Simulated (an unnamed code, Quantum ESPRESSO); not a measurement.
# AlN (P6_3mc): what goes wrong in a phonon run

Aim: a sound run on AlN (P6_3mc), then inputs with one fault each.

Main program and level: Quantum ESPRESSO 7.5; DFT LDA, scalar-relativistic, plane waves, PseudoDojo norm-conserving pseudopotentials.

The database entry behind the starting cell differs from later determinations by our own check (inner coordinate u about 0.002 short), so it need not match the best structure at ambient conditions.

## Step 1: The structure

The structure is hexagonal, space group P6_3mc (No. 186). Conventional cell: a = 3.080 Å, b = 3.080 Å, c = 4.929 Å, α = 90.00°, β = 90.00°, γ = 120.00°. Al has 4 N at 1.87 to 1.88 Å nearest. N has 4 Al at 1.87 to 1.88 Å nearest. Farther neighbours and most contacts between anions are not listed.

Structure file:

```cif
data_structure
_symmetry_space_group_name_H-M 'P6_3mc'
_symmetry_Int_Tables_number 186
_cell_length_a 3.0799
_cell_length_b 3.0799
_cell_length_c 4.9293
_cell_angle_alpha 90.000
_cell_angle_beta 90.000
_cell_angle_gamma 120.000
_cell_volume 40.49
loop_
_atom_site_label
_atom_site_type_symbol
_atom_site_symmetry_multiplicity
_atom_site_Wyckoff_symbol
_atom_site_fract_x
_atom_site_fract_y
_atom_site_fract_z
_atom_site_occupancy
Al1 Al 2 b 0.33333 0.66667 0.99900 1
N1 N 2 b 0.33333 0.66667 0.38100 1
```

## Step 2: Self-consistent run for the response

The response is built on this ground state, so it is converged far tighter than an energy would need. With a gap, occupations are fixed, which also allows the response to an electric field.

The input, scf.in:

```
&CONTROL
  calculation = 'scf'
  prefix      = 'x'
  outdir      = './tmp'
  pseudo_dir  = './pseudo'
  tprnfor     = .true.
  tstress     = .true.
/
&SYSTEM
  ibrav       = 4
  celldm(1)   = 5.82025074
  celldm(3)   = 1.60044784
  nat         = 4
  ntyp        = 2
  ecutwfc     = 72.0
  occupations = 'fixed'
  nbnd        = 10
/
&ELECTRONS
  conv_thr         = 1.0d-12
  mixing_beta      = 0.7
  electron_maxstep = 100
/
ATOMIC_SPECIES
 Al     26.9815  Al.upf
 N      14.0070  N.upf
ATOMIC_POSITIONS crystal
 Al     0.333333333   0.666666667  -0.000996343
 Al     0.666666667   0.333333333   0.499003657
 N      0.333333333   0.666666667   0.380996343
 N      0.666666667   0.333333333   0.880996343
K_POINTS automatic
 9 9 4 0 0 0
```

Launch:

```
$ OMP_NUM_THREADS=1 mpirun -n 4 pw.x -nk 4 -in scf.in > scf.out
```

The log of the run:

```text
[banners, grids, parts of the stress and lines that vanish by symmetry left out]
Program PWSCF v.7.5
     bravais-lattice index     =            4
     lattice parameter (alat)  =       5.8203  a.u.
[...]
kinetic-energy cutoff     =      72.0000  Ry
     charge density cutoff     =     288.0000  Ry
     scf convergence threshold =      1.0E-12
[...]
Exchange-correlation= SLA  PW   NOGX NOGC
                           (   1   4   0   0   0   0   0)
[...]
12 Sym. Ops. (no inversion) found ( 6 have fractional translation)
[...]
number of k points=    36
[...]
End of self-consistent calculation
[...]
highest occupied, lowest unoccupied level (ev):     7.1618   11.6729
!    total energy              =     -51.37433621 Ry
[...]
convergence has been achieved in  18 iterations
[...]
atom    1 type  1   force =     0.00000000    0.00000000   -0.00001116
     atom    2 type  1   force =    -0.00000000   -0.00000000   -0.00001116
     atom    3 type  2   force =    -0.00000000   -0.00000000    0.00001116
     atom    4 type  2   force =     0.00000000    0.00000000    0.00001116
     Total force =     0.000022     Total SCF correction =     0.000000
[...]
total   stress  (Ry/bohr**3)                   (kbar)     P=       -0.03
[...]
XML data file, charge density, pseudopotentials, collected wavefunctions

   JOB DONE.
```

Elapsed: 6.5 s, on 4 MPI ranks of Arm Neoverse V2, shared host; 26 s of CPU time.

Numbers from this step:

```yaml
volume_per_atom: 10.12 Å³
pressure: -0.003333 GPa
gap_on_the_k_mesh: 4.511 eV
```

The cell stands at -0.0033 GPa, close enough for phonons.

## Step 3: Zone-centre response

At q = 0 one unit cell holds all displacements; symmetry groups them into irreducible representations that are solved one by one. The response to a field gives ε∞ and the Born charges, which polar modes need.

The input, ph.in:

```
phonons
&INPUTPH
  prefix = 'x'
  outdir = './tmp'
  fildyn = 'g.dyn'
  tr2_ph = 1.0d-18
  epsil  = .true.
/
0.000000000000 0.000000000000 0.000000000000
```

Launch:

```
$ OMP_NUM_THREADS=1 mpirun -n 4 ph.x -nk 4 -in ph.in > ph.out
```

The log of the run:

```text
[banners, grids, parts of the stress and lines that vanish by symmetry left out]
[banner, memory and clock lines left out]
Program PHONON v.7.5

     ./tmp/x.save/

     IMPORTANT: XC functional enforced from input :
     Exchange-correlation= PW
                           (   1   4   0   0   0   0   0)
     Any further DFT definition will be discarded
     Please, verify this is what you really want

     G-vector sticks info

     Reading collected, re-writing distributed wavefunctions in ./tmp/

     Number and degeneracy of irreps per q-point
       N         xq(1)         xq(2)         xq(3)   N irreps
       1   0.000000000   0.000000000   0.000000000       8
        1   1   1   1   2   2   2   2

     Calculation of q =    0.0000000   0.0000000   0.0000000

     phonons

     bravais-lattice index     =            4
     lattice parameter (alat)  =       5.8203  a.u.
     unit-cell volume          =     273.2733 (a.u.)^3
     number of atoms/cell      =            4
     number of atomic types    =            2
     kinetic-energy cut-off    =      72.0000  Ry
     charge density cut-off    =     288.0000  Ry
     convergence threshold     =      1.0E-18
     beta                      =       0.7000
     number of iterations used =            4
     Exchange-correlation= PW
                           (   1   4   0   0   0   0   0)

     celldm(1)=    5.82025  celldm(2)=    0.00000  celldm(3)=    1.60045
     celldm(4)=    0.00000  celldm(5)=    0.00000  celldm(6)=    0.00000

     crystal axes: (cart. coord. in units of alat)
               a(1) = (  1.0000  0.0000  0.0000 )
               a(2) = ( -0.5000  0.8660  0.0000 )
               a(3) = (  0.0000  0.0000  1.6004 )

     reciprocal axes: (cart. coord. in units 2 pi/alat)
               b(1) = (  1.0000  0.5774 -0.0000 )
               b(2) = (  0.0000  1.1547  0.0000 )
               b(3) = (  0.0000 -0.0000  0.6248 )

     Atoms inside the unit cell:

     Cartesian axes

     site n.  atom      mass           positions (alat units)
        1  Al     26.9815   tau(    1) = (   -0.00000    0.57735   -0.00159  )
        2  Al     26.9815   tau(    2) = (    0.50000    0.28868    0.79863  )
        3  N      14.0070   tau(    3) = (   -0.00000    0.57735    0.60976  )
        4  N      14.0070   tau(    4) = (    0.50000    0.28868    1.40999  )

     Computing dynamical matrix for
                    q = (   0.0000000   0.0000000   0.0000000 )

     13 Sym.Ops. (with q -> -q+G )

     G cutoff =  247.1247  (  22515 G-vectors)     FFT grid: ( 32, 32, 54)
     number of k points=    36
                       cart. coord. in units 2pi/alat
        k(    1) = (   0.0000000   0.0000000   0.0000000), wk =   0.0061728
        k(    2) = (   0.0000000   0.0000000   0.1562063), wk =   0.0123457
        k(    3) = (   0.0000000   0.0000000  -0.3124126), wk =   0.0061728
        [... further k-points left out ...]

     PseudoPot. # 1 for Al read from file:
     ./pseudo/Al.upf
     Pseudo is Norm-conserving + core correction, Zval =  3.0
     Using radial grid of 1854 points,  6 beta functions with:
                l(1) =   0
                l(2) =   0
                l(3) =   1
                l(4) =   1
                l(5) =   2
                l(6) =   2

     PseudoPot. # 2 for N  read from file:
     ./pseudo/N.upf
     Pseudo is Norm-conserving + core correction, Zval =  5.0
     Using radial grid of 1058 points,  4 beta functions with:
                l(1) =   0
                l(2) =   0
                l(3) =   1
                l(4) =   1

     Mode symmetry, C_6v (6mm)  point group:

     Electric field:
     Dielectric constant
     Born effective charges as d Force / d E

     Atomic displacements:
     There are    8 irreducible representations

     Representation     1      1 modes -  To be done

     Representation     2      1 modes -  To be done

     Representation     3      1 modes -  To be done

     Representation     4      1 modes -  To be done

     Representation     5      2 modes -  To be done

     Representation     6      2 modes -  To be done

     Representation     7      2 modes -  To be done

     Representation     8      2 modes -  To be done

     Alpha used in Ewald sum =   2.8000

     Electric Fields Calculation

      iter #   1   av.it.:   7.3
      thresh= 1.000E-02 alpha_mix =  0.700 |ddv_scf|^2 =  5.895E-08

      iter #   2   av.it.:  12.6
      thresh= 2.428E-05 alpha_mix =  0.700 |ddv_scf|^2 =  7.375E-10

      iter #   3   av.it.:  13.1
      thresh= 2.716E-06 alpha_mix =  0.700 |ddv_scf|^2 =  2.427E-10

      iter #   4   av.it.:  12.1
      thresh= 1.558E-06 alpha_mix =  0.700 |ddv_scf|^2 =  2.745E-11

      iter #   5   av.it.:  12.5
      thresh= 5.239E-07 alpha_mix =  0.700 |ddv_scf|^2 =  1.318E-13

      iter #   6   av.it.:  12.2
      thresh= 3.631E-08 alpha_mix =  0.700 |ddv_scf|^2 =  6.165E-16

      iter #   7   av.it.:  12.5
      thresh= 2.483E-09 alpha_mix =  0.700 |ddv_scf|^2 =  1.404E-17

      iter #   8   av.it.:  12.6
      thresh= 3.747E-10 alpha_mix =  0.700 |ddv_scf|^2 =  4.881E-20

     End of electric fields calculation

          Dielectric constant in cartesian axis

          (       4.343472360      -0.000000000       0.000000000 )
          (      -0.000000000       4.343472360       0.000000000 )
          (       0.000000000       0.000000000       4.558686214 )

          Effective charges (d Force / dE) in cartesian axis without acoustic sum rule applied (asr)

           atom    1  Al    Mean Z*:        2.56210
      Ex  (        2.50800        0.00000        0.00000 )
      Ey  (        0.00000        2.50800       -0.00000 )
      Ez  (        0.00000        0.00000        2.67030 )
           atom    2  Al    Mean Z*:        2.56210
      Ex  (        2.50800        0.00000        0.00000 )
      Ey  (        0.00000        2.50800        0.00000 )
      Ez  (        0.00000       -0.00000        2.67030 )
           atom    3  N     Mean Z*:       -2.56167
      Ex  (       -2.50802        0.00000        0.00000 )
      Ey  (        0.00000       -2.50802        0.00000 )
      Ez  (        0.00000        0.00000       -2.66897 )
           atom    4  N     Mean Z*:       -2.56167
      Ex  (       -2.50802        0.00000        0.00000 )
      Ey  (        0.00000       -2.50802        0.00000 )
      Ez  (       -0.00000        0.00000       -2.66897 )

          Effective charges Sum: Mean:        0.00087
             -0.00002        0.00000       -0.00000
              0.00000       -0.00002        0.00000
              0.00000        0.00000        0.00265

          Effective charges (d Force / dE) in cartesian axis with asr applied:
           atom    1  Al    Mean Z*:        2.56188
      E*x (        2.50801       -0.00000       -0.00000 )
      E*y (       -0.00000        2.50801       -0.00000 )
      E*z (        0.00000       -0.00000        2.66963 )
           atom    2  Al    Mean Z*:        2.56188
      E*x (        2.50801       -0.00000       -0.00000 )
      E*y (       -0.00000        2.50801       -0.00000 )
      E*z (        0.00000       -0.00000        2.66963 )
           atom    3  N     Mean Z*:       -2.56188
      E*x (       -2.50801        0.00000       -0.00000 )
      E*y (        0.00000       -2.50801        0.00000 )
      E*z (        0.00000        0.00000       -2.66963 )
           atom    4  N     Mean Z*:       -2.56188
      E*x (       -2.50801       -0.00000        0.00000 )
      E*y (        0.00000       -2.50801        0.00000 )
      E*z (       -0.00000        0.00000       -2.66963 )

     Representation #   1 mode #   1

     Self-consistent Calculation

      iter #   1   av.it.:   7.2
      thresh= 1.000E-02 alpha_mix =  0.700 |ddv_scf|^2 =  2.076E-06

      iter #   2   av.it.:  11.3
      thresh= 1.441E-04 alpha_mix =  0.700 |ddv_scf|^2 =  1.808E-08

      iter #   3   av.it.:  11.5
      thresh= 1.344E-05 alpha_mix =  0.700 |ddv_scf|^2 =  3.802E-10

      iter #   4   av.it.:  11.9
      thresh= 1.950E-06 alpha_mix =  0.700 |ddv_scf|^2 =  9.699E-11

      iter #   5   av.it.:  11.4
      thresh= 9.848E-07 alpha_mix =  0.700 |ddv_scf|^2 =  1.140E-12

      iter #   6   av.it.:  11.4
      thresh= 1.068E-07 alpha_mix =  0.700 |ddv_scf|^2 =  2.548E-15

[...]
End of self-consistent calculation

     Convergence has been achieved

     Representation #   2 mode #   2

     Self-consistent Calculation

[...]
End of self-consistent calculation

     Convergence has been achieved

     Representation #   3 mode #   3

     Self-consistent Calculation

[...]
End of self-consistent calculation

     Convergence has been achieved

     Representation #   4 mode #   4

     Self-consistent Calculation

[...]
End of self-consistent calculation

     Convergence has been achieved

     Representation #   5 modes #   5   6

     Self-consistent Calculation

[...]
End of self-consistent calculation

     Convergence has been achieved

     Representation #   6 modes #   7   8

     Self-consistent Calculation

[...]
End of self-consistent calculation

     Convergence has been achieved

     Representation #   7 modes #   9  10

     Self-consistent Calculation

[...]
End of self-consistent calculation

     Convergence has been achieved

     Representation #   8 modes #  11  12

     Self-consistent Calculation

      iter #   1   av.it.:   7.4
      thresh= 1.000E-02 alpha_mix =  0.700 |ddv_scf|^2 =  6.762E-07

      iter #   2   av.it.:  12.3
      thresh= 8.223E-05 alpha_mix =  0.700 |ddv_scf|^2 =  9.645E-09

      iter #   3   av.it.:  12.4
      thresh= 9.821E-06 alpha_mix =  0.700 |ddv_scf|^2 =  7.712E-11

      iter #   4   av.it.:  12.4
      thresh= 8.782E-07 alpha_mix =  0.700 |ddv_scf|^2 =  6.787E-13

      iter #   5   av.it.:  12.1
      thresh= 8.238E-08 alpha_mix =  0.700 |ddv_scf|^2 =  3.807E-15

      iter #   6   av.it.:  12.2
      thresh= 6.170E-09 alpha_mix =  0.700 |ddv_scf|^2 =  1.996E-17

      iter #   7   av.it.:  12.3
      thresh= 4.467E-10 alpha_mix =  0.700 |ddv_scf|^2 =  5.721E-19

     End of self-consistent calculation

     Convergence has been achieved

     Number of q in the star =    1
     List of q in the star:
          1   0.000000000   0.000000000   0.000000000

          Dielectric constant in cartesian axis

          (       4.343472360      -0.000000000       0.000000000 )
          (      -0.000000000       4.343472360       0.000000000 )
          (       0.000000000       0.000000000       4.558686214 )

          Effective charges (d Force / dE) in cartesian axis without acoustic sum rule applied (asr)

           atom    1  Al    Mean Z*:        2.56210
      Ex  (        2.50800        0.00000        0.00000 )
      Ey  (        0.00000        2.50800       -0.00000 )
      Ez  (        0.00000        0.00000        2.67030 )
           atom    2  Al    Mean Z*:        2.56210
      Ex  (        2.50800        0.00000        0.00000 )
      Ey  (        0.00000        2.50800        0.00000 )
      Ez  (        0.00000       -0.00000        2.67030 )
           atom    3  N     Mean Z*:       -2.56167
      Ex  (       -2.50802        0.00000        0.00000 )
      Ey  (        0.00000       -2.50802        0.00000 )
      Ez  (        0.00000        0.00000       -2.66897 )
           atom    4  N     Mean Z*:       -2.56167
      Ex  (       -2.50802        0.00000        0.00000 )
      Ey  (        0.00000       -2.50802        0.00000 )
      Ez  (       -0.00000        0.00000       -2.66897 )

          Effective charges Sum: Mean:        0.00087
             -0.00002        0.00000       -0.00000
              0.00000       -0.00002        0.00000
              0.00000        0.00000        0.00265

          Effective charges (d Force / dE) in cartesian axis with asr applied:
           atom    1  Al    Mean Z*:        2.56188
      E*x (        2.50801       -0.00000       -0.00000 )
      E*y (       -0.00000        2.50801       -0.00000 )
      E*z (        0.00000       -0.00000        2.66963 )
           atom    2  Al    Mean Z*:        2.56188
      E*x (        2.50801       -0.00000       -0.00000 )
      E*y (       -0.00000        2.50801       -0.00000 )
      E*z (        0.00000       -0.00000        2.66963 )
           atom    3  N     Mean Z*:       -2.56188
      E*x (       -2.50801        0.00000       -0.00000 )
      E*y (        0.00000       -2.50801        0.00000 )
      E*z (        0.00000        0.00000       -2.66963 )
           atom    4  N     Mean Z*:       -2.56188
      E*x (       -2.50801       -0.00000        0.00000 )
      E*y (        0.00000       -2.50801        0.00000 )
      E*z (       -0.00000        0.00000       -2.66963 )

     Diagonalizing the dynamical matrix

     q = (    0.000000000   0.000000000   0.000000000 )

 **************************************************************************
     freq (    1) =       0.022648 [THz] =       0.755443 [cm-1]
     freq (    2) =       0.025545 [THz] =       0.852092 [cm-1]
     freq (    3) =       0.025545 [THz] =       0.852092 [cm-1]
     freq (    4) =       7.242425 [THz] =     241.581294 [cm-1]
     freq (    5) =       7.242425 [THz] =     241.581294 [cm-1]
     freq (    6) =      16.659977 [THz] =     555.717015 [cm-1]
     freq (    7) =      18.789854 [THz] =     626.762079 [cm-1]
     freq (    8) =      20.232438 [THz] =     674.881486 [cm-1]
     freq (    9) =      20.232438 [THz] =     674.881486 [cm-1]
     freq (   10) =      20.543371 [THz] =     685.253107 [cm-1]
     freq (   11) =      20.543371 [THz] =     685.253107 [cm-1]
     freq (   12) =      22.119038 [THz] =     737.811688 [cm-1]
 **************************************************************************

     Mode symmetry, C_6v (6mm)  point group:

     freq (   1-   1) =          0.8  [cm-1]   --> A_1             I+R
     freq (   2-   3) =          0.9  [cm-1]   --> E_1             I+R
     freq (   4-   5) =        241.6  [cm-1]   --> E_2             R
     freq (   6-   6) =        555.7  [cm-1]   --> B_1
     freq (   7-   7) =        626.8  [cm-1]   --> A_1             I+R
     freq (   8-   9) =        674.9  [cm-1]   --> E_2             R
     freq (  10-  11) =        685.3  [cm-1]   --> E_1             I+R
     freq (  12-  12) =        737.8  [cm-1]   --> B_1
```

It took 99 s on 4 MPI ranks; 6.6 min of CPU time.

Numbers from this step:

| Property | Result |
| --- | --- |
| miss of the charge sum rule | 0.002660 e |
| largest acoustic frequency at the zone centre before the sum rule | 0.85 cm⁻¹ |
| highest optical zone-centre mode (no LO-TO term) | 737.8 cm⁻¹ |
| lowest optical zone-centre mode | 241.6 cm⁻¹ |
| mean high-frequency dielectric constant | 4.415 |
| largest Born charge in size (third of the trace) | 2.562 e |

Born charge (rows field, columns displacement), before the sum rule (e), principal values of the symmetric part by kind of site:

| atom | atoms with these values | low | middle | high | mean |
| --- | --- | --- | --- | --- | --- |
| Al1 | 2 | 2.51 | 2.51 | 2.67 | 2.56 |
| N3 | 2 | -2.67 | -2.51 | -2.51 | -2.56 |

In full for Al1:

```
2.51 0.00 0.00
0.00 2.51 0.00
0.00 0.00 2.67
```

High-frequency dielectric tensor:

```
4.34 0.00 0.00
0.00 4.34 0.00
0.00 0.00 4.56
```

The acoustic modes at Γ come out as far as 0.8 cm⁻¹ from zero, where they should vanish, a small numerical error; the Born charges miss their sum rule by 0.0027 e, which is good.

## Step 4: Self-consistent run for the response: a potential file that isn't there

A fault is put into the input on purpose.

scf.in: that of step 2 with these lines changed.

```diff
@@ -19,8 +19,8 @@
 &ELECTRONS
-  conv_thr         = 1.0d-12
+  conv_thr         = 1.0d-10
   mixing_beta      = 0.7
-  electron_maxstep = 100
+  electron_maxstep = 60
 /
 ATOMIC_SPECIES
- Al     26.9815  Al.upf
+ Al     26.9815  Al.UPF
  N      14.0070  N.upf
```

Launch:

```
$ OMP_NUM_THREADS=1 mpirun -n 4 pw.x -nk 4 -in scf.in > scf.out
```

The log of the run:

```text
[banner, memory and clock lines left out]
Program PWSCF v.7.5

 %%%%%%%%%%%%%%%%%%%%%%%%%%%%%%%%%%%%%%%%%%%%%%%%%%%%%%%%%%%%%%%%%%%%%%%%%%%%%%
     Error in routine readpp (1):
     file ./pseudo/Al.UPF not found
 %%%%%%%%%%%%%%%%%%%%%%%%%%%%%%%%%%%%%%%%%%%%%%%%%%%%%%%%%%%%%%%%%%%%%%%%%%%%%%

     stopping ...
```

It took 0.51 s on 4 MPI ranks.

The program refused the input: “Error in routine readpp (1): file ./pseudo/Al.UPF not found”.

The fault: a potential file that isn't there.

File names are case-sensitive and are looked up in pseudo_dir.

## Step 5: Results

* A potential file that isn't there (pw.x): refused: Error in routine readpp (1): file ./pseudo/Al.UPF not found

What this shows: An error message ends the chain for a potential file that isn't there.

[Host names and launcher messages were left out of these logs when they were recorded.]

[Logs are printed without paths, hosts, clocks, repeated set-up lines and the standing remarks that a program may print on its own settings, such as how far it seeks lower states.]

[Hosts, paths, dates, database ids (printed as entryN), source tags and the programs' standing remarks are cut or masked in the printed files.]
